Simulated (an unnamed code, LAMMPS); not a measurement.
**A ladder of settings on liquid mixture of pyrrole and H2O at 300 K (175 atoms)**

Aim: see how far forces, energy, pressure and gap of liquid mixture of pyrrole and H2O at 300 K (175 atoms) move when the settings change, and what each change costs. A setting counts as converged where the r.m.s. difference of forces stays under 1 % of the r.m.s. force.

Calculated with the unnamed code; Kohn-Sham DFT, PBE+D3(BJ), PAW (set soft_2), plane waves.

## 1. Starting point

The cell holds 175 atoms: 64 C, 16 N, 90 H and 5 O. Cell: a = 12.573 Å, b = 12.573 Å, c = 12.573 Å, α = 90.0°, β = 90.0°, γ = 90.0°. 16 pyrrole, 5 H2O placed at random, at 0.972 g/cm³; overlaps pushed apart, then 10 ps at 450 K with MMFF94 bonds, angles, torsions, charges and radii (Halgren, J. Comput. Chem. 17, 490 (1996)) in harmonic and 12-6 forms; SPC/E water (Berendsen, Grigera and Straatsma, J. Phys. Chem. 91, 6269 (1987)). Snapshot after 20 ps at 300 K and fixed volume.

Limits known from the start: The network of contacts between molecules at the start is that of the classical potential that made the cell, and needn't be the one that DFT or experiment would give. The density was typed from a rule of thumb and may lie off the real one at this temperature. Only the Γ point is sampled in the main run, in a cell whose shortest periodic width is 13 Å.

## 2. The classical run that made the cell

A classical potential makes the cell.

This step: classical MD, MMFF94 bonds, angles, torsions, charges and radii (Halgren, J. Comput. Chem. 17, 490 (1996)) in harmonic and 12-6 forms; SPC/E water (Berendsen, Grigera and Straatsma, J. Phys. Chem. 91, 6269 (1987)) (LAMMPS 22 Jul 2025 - Update 4).

Contents of in.lmp:

```
# liquid mixture of pyrrole and H2O
units real
atom_style full
boundary p p p
bond_style harmonic
angle_style harmonic
dihedral_style opls
improper_style harmonic
special_bonds lj 0 0 0.5 coul 0 0 0.75
read_data data.lmp
neigh_modify delay 0 every 1 check yes one 4000
comm_modify cutoff 12.0
timestep 0.5
thermo_style custom step time temp pe press density
thermo_modify norm yes
# push overlapping molecules apart
pair_style soft 2.6
pair_coeff * * 0.0
variable a equal ramp(1,60)
fix ad all adapt 1 pair soft a * * v_a
velocity all create 450 156085 mom yes dist gaussian
fix lim all nve/limit 0.03
fix lan all langevin 450 450 50 156086 zero yes
thermo 1000
run 3000 post no
unfix ad
pair_style lj/cut/coul/long 9.0
pair_modify mix arithmetic tail yes
pair_coeff 1 1 0.0678 3.5860   # C
pair_coeff 2 2 0.0721 3.4070   # N
pair_coeff 3 3 0.0216 2.5400   # H
pair_coeff 4 4 0.0100 1.2000   # H
pair_coeff 5 5 0.1553 3.1660   # O
pair_coeff 6 6 0.0000 1.0000   # H
# [... 19 lines left out ...]
compute msd all msd com yes
thermo 5000
fix md all nvt temp 300 300 100
run 20000 post no
print "== T300: mean square displacement over the hold $(c_msd[4]:%.2f) A^2"
unfix md
uncompute msd
write_dump all custom T300.dump id type xs ys zs modify sort id
```

The run is started by

```bash
> lmp -in in.lmp -log none -nocite
```

Numbers of over 12 decimals in the logs are rounded to 6 here.

The program printed:

```text
LAMMPS (22 Jul 2025 - Update 4)
Reading data file ...
  orthogonal box = (0 0 0) to (12.57343 12.57343 12.57343)
  175 atoms
  orthogonal box = (0 0 0) to (12.57343 12.57343 12.57343)
  170 bonds
  245 angles
  320 dihedrals
  64 impropers
   Step          Time           Temp          PotEng         Press         Density
         0   0              450            0.2260115      3784.8286      0.97199877
      1000   500            427.41441      1.2332431      9719.0941      0.97199877
      2000   1000           413.02624      1.0648283      9834.4664      0.97199877
      3000   1500           444.46556      1.0734628      7868.2066      0.97199877
[... 30 lines left out ...]
   Step          Time           Temp          PotEng         Press         Density
[... 4 lines left out ...]
5000 steps with 175 atoms
   Step          Time           Temp          PotEng         Press         Density
[... 2 lines left out ...]
     25000   24000          275.30629     -0.083454582   -3891.6536      0.97199877
     30000   29000          284.34571     -0.19920108    -2486.6298      0.97199877
     35000   34000          321.60897     -0.14044701     5621.3458      0.97199877
     37000   36000          294.6985      -0.075399271    8229.8083      0.97199877
20000 steps with 175 atoms
== T300: mean square displacement over the hold 15.13 A^2
```

The input also reads data.lmp (atoms, bonds and types; not printed here).

## 3. Plane-wave single point

This run is the reference for what follows, at a cutoff of 420 eV.

Contents of input.yaml:

```yaml
crystal:
  lattice:
    - [12.57343, 0.0, 0.0]
    - [0.0, 12.57343, 0.0]
    - [0.0, 0.0, 12.57343]
  atoms:
    - { symbol: C, position: [0.70433, 0.77852, 0.03413] }
    - { symbol: C, position: [0.73924, 0.80567, 0.13659] }
    - { symbol: C, position: [0.65995, 0.78148, 0.20643] }
    - { symbol: "N", position: [0.57546, 0.74461, 0.15044] }
    - { symbol: C, position: [0.60441, 0.73198, 0.04589] }
    - { symbol: H, position: [0.75915, 0.78734, 0.97206] }
    - { symbol: H, position: [0.8155, 0.83715, 0.15241] }
    - { symbol: H, position: [0.65472, 0.78152, 0.28888] }
    - { symbol: H, position: [0.50506, 0.72633, 0.17442] }
    - { symbol: H, position: [0.55511, 0.70131, 0.98348] }
    - { symbol: C, position: [0.64252, 0.82816, 0.73228] }
    - { symbol: C, position: [0.58884, 0.78968, 0.63945] }
    - { symbol: C, position: [0.62945, 0.83914, 0.54842] }
    - { symbol: "N", position: [0.7106, 0.90212, 0.58435] }
    - { symbol: C, position: [0.71621, 0.90061, 0.6927] }
    - { symbol: H, position: [0.63157, 0.80239, 0.81507] }
    - { symbol: H, position: [0.53111, 0.73092, 0.63565] }
    - { symbol: H, position: [0.60447, 0.83526, 0.46583] }
    - { symbol: H, position: [0.75098, 0.94964, 0.53225] }
    - { symbol: H, position: [0.76521, 0.952, 0.7355] }
    - { symbol: C, position: [0.92308, 0.6812, 0.51967] }
    - { symbol: C, position: [0.97564, 0.64393, 0.42752] }
    - { symbol: C, position: [0.07758, 0.62617, 0.45393] }
    - { symbol: "N", position: [0.08775, 0.62545, 0.56191] }
    - { symbol: C, position: [0.99579, 0.66944, 0.5977] }
    - { symbol: H, position: [0.84341, 0.71421, 0.53414] }
    - { symbol: H, position: [0.94201, 0.64281, 0.3509] }
    - { symbol: H, position: [0.13986, 0.60655, 0.40388] }
    - { symbol: H, position: [0.15588, 0.61591, 0.60906] }
    - { symbol: H, position: [0.97399, 0.68264, 0.67785] }
    - { symbol: C, position: [0.62975, 0.42756, 0.74812] }
    - { symbol: C, position: [0.67901, 0.49578, 0.82038] }
    [... 137 atom lines left out ...]
    - { symbol: O, position: [0.56436, 0.9806, 0.01084] }
    - { symbol: H, position: [0.5882, 0.90522, 0.01953] }
    - { symbol: H, position: [0.52868, 0.98915, 0.94028] }
    - { symbol: O, position: [0.64376, 0.27893, 0.97106] }
    - { symbol: H, position: [0.66024, 0.2107, 0.00844] }
    - { symbol: H, position: [0.70646, 0.30105, 0.92739] }
kpoints:
  mp_grid: { grid: [1, 1, 1] }
hamiltonian:
  xc: pbe
  dispersion: d3bj
scf:
  occupations: { method: fermi_dirac, width: 0.025 }
output:
  forces: true
  stress: true
  populations: intrinsic
  dos:
    method: { smearing: { sigma: 0.15 } }
    de: 0.1
    projected: { site_lists: { C: [C], H: [H], "N": ["N"], O: [O] } }
  eigenvalues: true
  write_density: true
  write_potential: true
  volumetric_format: npy
  elf: true
```

The run is started by

```bash
> dft run input.yaml --threads 8 --pin off --max-ram 15872MiB --backend cpu --events-out ev --progress --plain --runs-dir out
```

The program printed:

```text
Engine: dft, x86_64-unknown-linux-gnu
Pseudopotentials: kind: paw
Pseudopotential: C, paw, valence charge 4, recommended cutoff 420 eV (normal), C.paw
Pseudopotential: N, paw, valence charge 5, recommended cutoff 420 eV (normal), N.paw
Pseudopotential: H, paw, valence charge 1, recommended cutoff 420 eV (normal), H.paw
Pseudopotential: O, paw, valence charge 6, recommended cutoff 420 eV (normal), O.paw
[... 5 lines on functional and potentials left out ...]
Crystal: 175 atoms, lattice volume = 1987.748 Å³
Basis set: ecut = 420 eV, 38911 PW (Γ), exchange–correlation on 180×180×180 points (8 copies of the dense FFT grid, shifted against one another)
Bands: 403, of which v1, the nominal top of the filled ones, is band 228 counted from 1 (227 counted from 0)
Symmetry: 1 space group operations
Space group: P1 (ITA 1), of the structure as read, at distance tolerance 1.3e-4 Å
k-points: 1
[... 9 lines on functional and potentials left out ...]
Initial density: superposition of atomic densities (neutral atoms: chi_scale 0, normalization atom), corrected by the library's trained network
Initial wavefunctions: pseudopotential atomic-orbital guess
Functional: x = pbe(κ = 0.804, μ = 0.219515), c = pbe(β = 0.066725)
SCF iter   1: F=—  HF=-26478.593952 eV  |F-HF|=—  |Δ(HF+E_count)|=         —  Δρ=7.68e-3  dr2=1.65e0  ethr=1.77e-3  ⟨swp⟩=6.0  Hψ=1861  notcnv=0  defer=63
preconditioner: auto → Resta (q_TF=auto, 2.135 Å⁻¹)  ε∞=2.3  [insulator: Δε(μ)=3.943 eV  Ē_g=15.527 eV  σ=0.025 eV  W_gap=1.00  n_scr=340 (ndim 8)  ℏωp=17.8 eV  f_vac=0.228  D(μ)=0.00/eV (n_scr^D=0)  ε∞_Penn≈2.3]
SCF iter   2: F=—  HF=-26478.226855 eV  |F-HF|=—  |Δ(HF+E_count)|=   3.67e-1  Δρ=3.75e-3  dr2=2.67e-1  ethr=3.62e-4  ⟨swp⟩=2.0  Hψ=576  notcnv=0  defer=168
SCF iter   3: F=—  HF=-26478.220562 eV  |F-HF|=—  |Δ(HF+E_count)|=   6.29e-3  Δρ=1.70e-3  dr2=7.01e-2  ethr=5.86e-5  ⟨swp⟩=3.0  Hψ=452  notcnv=0  defer=168
SCF iter   4: F=—  HF=-26478.222733 eV  |F-HF|=—  |Δ(HF+E_count)|=   2.17e-3  Δρ=4.88e-4  dr2=7.78e-3  ethr=1.54e-5  ⟨swp⟩=3.0  Hψ=467  notcnv=0  defer=168
SCF iter   5: F=—  HF=-26478.225040 eV  |F-HF|=—  |Δ(HF+E_count)|=   2.31e-3  Δρ=1.80e-4  dr2=7.38e-4  ethr=1.71e-6  ⟨swp⟩=2.0  Hψ=582  notcnv=0  defer=170
SCF iter   6: F=—  HF=-26478.225309 eV  |F-HF|=—  |Δ(HF+E_count)|=   2.69e-4  Δρ=1.07e-4  dr2=2.37e-4  ethr=1.62e-7  ⟨swp⟩=2.0  Hψ=460  notcnv=0  defer=170
SCF iter   7: F=—  HF=-26478.225278 eV  |F-HF|=—  |Δ(HF+E_count)|=   3.19e-5  Δρ=2.06e-5  dr2=9.55e-6  ethr=5.21e-8  ⟨swp⟩=2.0  Hψ=460  notcnv=0  defer=170
SCF iter   8: F=—  HF=-26478.225309 eV  |F-HF|=—  |Δ(HF+E_count)|=   3.12e-5  Δρ=9.71e-6  dr2=2.48e-6  ethr=2.09e-9  ⟨swp⟩=2.0  Hψ=457  notcnv=0  defer=170
SCF iter   9: F=—  HF=-26478.225309 eV  |F-HF|=—  |Δ(HF+E_count)|=   9.23e-8  Δρ=2.92e-6  dr2=1.76e-7  ethr=5.43e-10  ⟨swp⟩=2.0  Hψ=457  notcnv=0  defer=170
SCF iter  10: F=-26478.225309 eV  HF=-26478.225309 eV  |F-HF|=9.39e-9  |Δ(HF+E_count)|=   1.31e-7  Δρ=1.16e-6  dr2=3.21e-8  ethr=2.19e-11  ⟨swp⟩=19.0  Hψ=3647  notcnv=0
SCF 1 converged in 10 iterations: F = -26478.225309 eV  dr2 = 3.21e-8
  greatest PAW one-centre occupation: 0.864 electrons in one spin orbital (limit 2), on the O atom at site 163 (counted from 0), in its partial waves of l = 0
WARN: The input density's exchange-correlation potential varies sharply where the density is thin. Do not read a vacuum level from v_tot or v_xc, or from such a field of the output density. On a cell that repeats whose density bears no net charge and no dipole along the vacuum's axis use v_es (v_loc + v_h of the components); [...]
SCF converged after 10 iterations
Free energy (F): -26478.225309 eV
Harris-Foulkes:  -26478.225309 eV  (|F-HF|=9.39e-9)
Internal energy: -26478.225309 eV  (E = F + TS)
E sigma→0 (E₀):  -26478.225309 eV
Fermi energy:    1.623401 eV
--- Per-component energies (eV) ---
  E_band       = -3627.362671
  E_kinetic    = 10087.448365
  E_local      = -32640.829421  (includes V_loc(G=0)·N_el)
  E_nonlocal   = 2891.845881
  E_hartree    = 11775.005631
  E_xc         = -5191.570395
  E_vxc        = -6508.949067  (∫ρ·V_xc dr)
  E_paw        = -9256.415766  (= ΣΔE_a)
  E_vpaw       = -1006.783625  (= ΣTr[D̂ρ^β])
  E_aug_tail   = -0.106314  (compensation charges beyond the density's cutoff)
  E_ewald      = -4134.283622
  E_disp       = -9.319669  (pairwise vdW)
  E_smearing   = -0.000000  (= −TS)
  E_closure    = 0.000000  (closes the sum)
  Σ components = -26478.225309   (vs F -26478.225309, Δ=0.00e0)
--- Forces (eV/Å), atoms counted from 1 ---
  atom   1  C     -0.41112587    -0.68021763     1.07909381
  atom   2  C      0.03313671    -0.01615764     0.08423743
  atom   3  C     -0.47664287     0.29570753    -0.39584420
  atom   4  N      2.22208924    -0.51352619    -1.86853297
  atom   5  C      0.48863654     1.12909626    -0.68493718
  atom   6  H      0.38495803    -0.15189256    -1.59646322
  atom   7  H      0.91594091     0.39802380     0.42814246
  atom   8  H      0.03161441     0.31363983     1.78825513
  atom   9  H     -2.23707928    -0.75913348     1.31478104
  atom  10  H     -0.60431013    -0.21912976    -0.02666675
  atom  11  C     -0.06897812    -0.08046456    -0.99388020
  atom  12  C      0.67186416     0.79038485    -0.28741586
  atom  13  C     -0.07664565    -0.63500448     1.34908697
  atom  14  N     -0.20169180     0.60380511    -0.77390107
[...]
atom 174  H      0.32112194     0.79735738    -0.72151132
  atom 175  H     -0.48059748    -0.81612979     0.87247703
  max |Σ_I F_I| component: 5.90e-5 eV/Å
--- Stress (GPa, compression-positive) ---
        3.350744       0.425180       0.858715
        0.425180       1.343272       0.370185
        0.858715       0.370185       2.884332
  P = ⅓ Tr σ = 2.5261 GPa (25.261 kbar)
--- Band table (eV) ---
  k-point 0: bands = ["-20.8763", "-20.6822", "-20.0855", "-20.0195", [... 387 levels ...], "10.4212", "10.4529", "10.4654", "10.5049", "10.5457", "10.5760", "10.6116", "10.6209", "10.6320", "10.6523", "10.7011", "10.7060"]
--- intrinsic populations: 175 sites ---
  site symbol       q [e]
     0      C      4.2743
     1      C      4.2516
     2      C      4.1518
[...]
174      H      0.6239
  spilling = -0.000000 (of n_electrons = 456.000000)
```

The job ended after 13 s (8 threads of Intel Xeon Platinum 8488C (Sapphire Rapids), shared host; peak memory 2.7 GiB).

The column dr2 measures how far the density is from self-consistency, as an energy; F and HF (Harris–Foulkes) agree once it is small.

The program notes that the exchange-correlation potential is rough where the density is thin.

Read from the output:

```
free energy                                      : -26478.2253 eV
free energy per atom                             : -151.3041 eV/atom
SCF cycles                                       : 10
pressure                                         : 2.526 GPa
r.m.s. force component                           : 0.9657 eV/Å
longest force                                    : 4.094 eV/Å
Fermi energy                                     : 1.623 eV
gap (highest filled to lowest empty level) : 3.516 eV
```

The r.m.s. force component of 0.97 eV/Å and the pressure of 2.5 GPa set the scale for the differences below.

## 4. Support functions high

The cell is solved in localised support functions. Besides, the program derives a nominal cutoff of 631 eV for this run, against the reference's 420.

This step: Kohn-Sham DFT, PBE+D3(BJ), PAW (set soft_2), localised support functions (high) (unnamed code).

input.yaml, the sections that differ from step 3:

```yaml
scf:
  occupations: { method: fermi_dirac, width: 0.025 }
  eigensolver: { kind: { support_functions: { accuracy: high } } }
  max_iter: 150
output:
  forces: true
  stress: true
  populations: true
  dos:
    method: { smearing: { sigma: 0.08 } }
    de: 0.1
    projected: { site_lists: { C: [C], H: [H], "N": ["N"], O: [O] } }
  eigenvalues: true
# crystal, kpoints, hamiltonian: as in step 3
```

The program printed:

```text
Warning: scf.eigensolver.kind.support_functions: disabling space-group detection — the functions' gradient is summed over unrotated k-points, so no spatial operation reduces the k-mesh or symmetrises the density; time reversal is kept, so that k and −k are solved as one point where they differ and the mesh holds both, and exact exchange and, on two spinor components, a DFT+U term hold to it where the run has them: [...]
Warning: basis.ecutwfc = 631 eV, auto-derived: no grid that the accuracy of the support functions lays serves the files at the lower one that their records recommend; a deck with other species or settings can derive another value
settings of this run that can trade accuracy for cost: scf.eigensolver.kind.support_functions [...]
[...]
Crystal: 175 atoms, lattice volume = 1987.748 Å³
Basis set: ecut = 631 eV, 71591 PW (Γ), exchange–correlation on 250×250×250 points (8 copies of the dense FFT grid, shifted against one another)
Bands: 274, of which v1, the nominal top of the filled ones, is band 228 counted from 1 (227 counted from 0)
Symmetry: 1 space group operations
k-points: 1
[...]
SCF iter   1: F=—  HF=-26512.210949 eV  |F-HF|=—  |Δ(HF+E_count)|=         —  Δρ=1.11e-1  dr2=3.09e2  ethr=1.00e-1
[...]
SCF iter  17: F=—  HF=-26478.903507 eV  |F-HF|=—  |Δ(HF+E_count)|=   4.24e-4  Δρ=9.53e-7  dr2=2.79e-8  ethr=9.76e-12  κ⁻¹=7.8e-6(r=7)
SCF iter  18: F=-26478.903762 eV  HF=-26478.903762 eV  |F-HF|=1.50e-9  |Δ(HF+E_count)|=   2.55e-4  Δρ=5.15e-7  dr2=1.00e-8  ethr=6.12e-12
SCF 1 converged in 18 iterations: F = -26478.906329 eV  dr2 = 1.00e-8
[...]
output.dos: on the support functions the solved levels are converged up to 3.301 eV from the Fermi level, so that the curves end at 2.802 eV, below the run's highest bands: a larger scf.n_extra_bands or scf.max_iter (beside forces or a stress its default or more) can extend them
SCF converged after 18 iterations
Stability not checked: this state was not tested for a lower state beside it, because the mixer in use, unlike msr1, does not test its closes by its own steps (another_mixer; see scf.mixing.algorithm and scf.lower_state_search)
Free energy (F): -26478.906329 eV
[...]
Internal energy: -26478.906329 eV  (E = F + TS)
E sigma→0 (E₀):  -26478.906329 eV
Fermi energy:    1.622721 eV
[...]
Σ components = -26478.906329   (vs F -26478.906329, Δ=0.00e0)
--- Forces (eV/Å), atoms counted from 1 ---
  atom   1  C     -0.40621605    -0.67914070     1.07200909
  atom   2  C      0.04028475    -0.01306171     0.08755291
  atom   3  C     -0.47687222     0.29576839    -0.38725834
  atom   4  N      2.20894914    -0.51742398    -1.86251759
[...]
atom 175  H     -0.49728640    -0.82259635     0.88419744
  max |Σ_I F_I| component: 4.05e-4 eV/Å
--- Stress (GPa, compression-positive) ---
        3.321702       0.422615       0.857594
        0.422615       1.316548       0.372461
        0.857594       0.372462       2.853013
  P = ⅓ Tr σ = 2.4971 GPa (24.971 kbar)
--- Band table (eV) ---
[...]
--- Löwdin populations: 175 sites ---
  site symbol       q [e]
     0      C      4.2196
     1      C      4.1918
     2      C      4.0947
[...]
174      H      0.6158
  spilling = 0.013006 (of n_electrons = 456.000000)
[...]
```

Elapsed: 4.6 min, on 8 threads; peak memory 13 GiB.

The program notes that the band table was not solved further than the SCF left it, no search for missed states was made and it switched symmetry off.

Keys that differ from the reference: support_functions.accuracy = "high" and scf.max_iter = 150.

Forces differ from the reference by 6.2 meV/Å r.m.s., 0.64 % of their size, within a tolerance of 1 %; the energy by -3.9 meV/atom and the pressure by -0.029 GPa. It took 4.6 min and 18 cycles; the reference's time can't be set against it, since the two runs asked for unlike analyses.

(Continued in part 2 of 3.)

[Logs are printed without paths, hosts, clocks, repeated set-up lines and the standing remarks that a program may print on its own settings, such as how far it seeks lower states.]

[Hosts, paths, dates, database ids (printed as entryN), source tags and the programs' standing remarks are cut or masked in the printed files.]

[The MMFF94 radii named for the starting cell were scaled by 0.96; in molecules described by MMFF94, hydrogen bound to N, O or S took a small fixed 12-6 site in their place.]
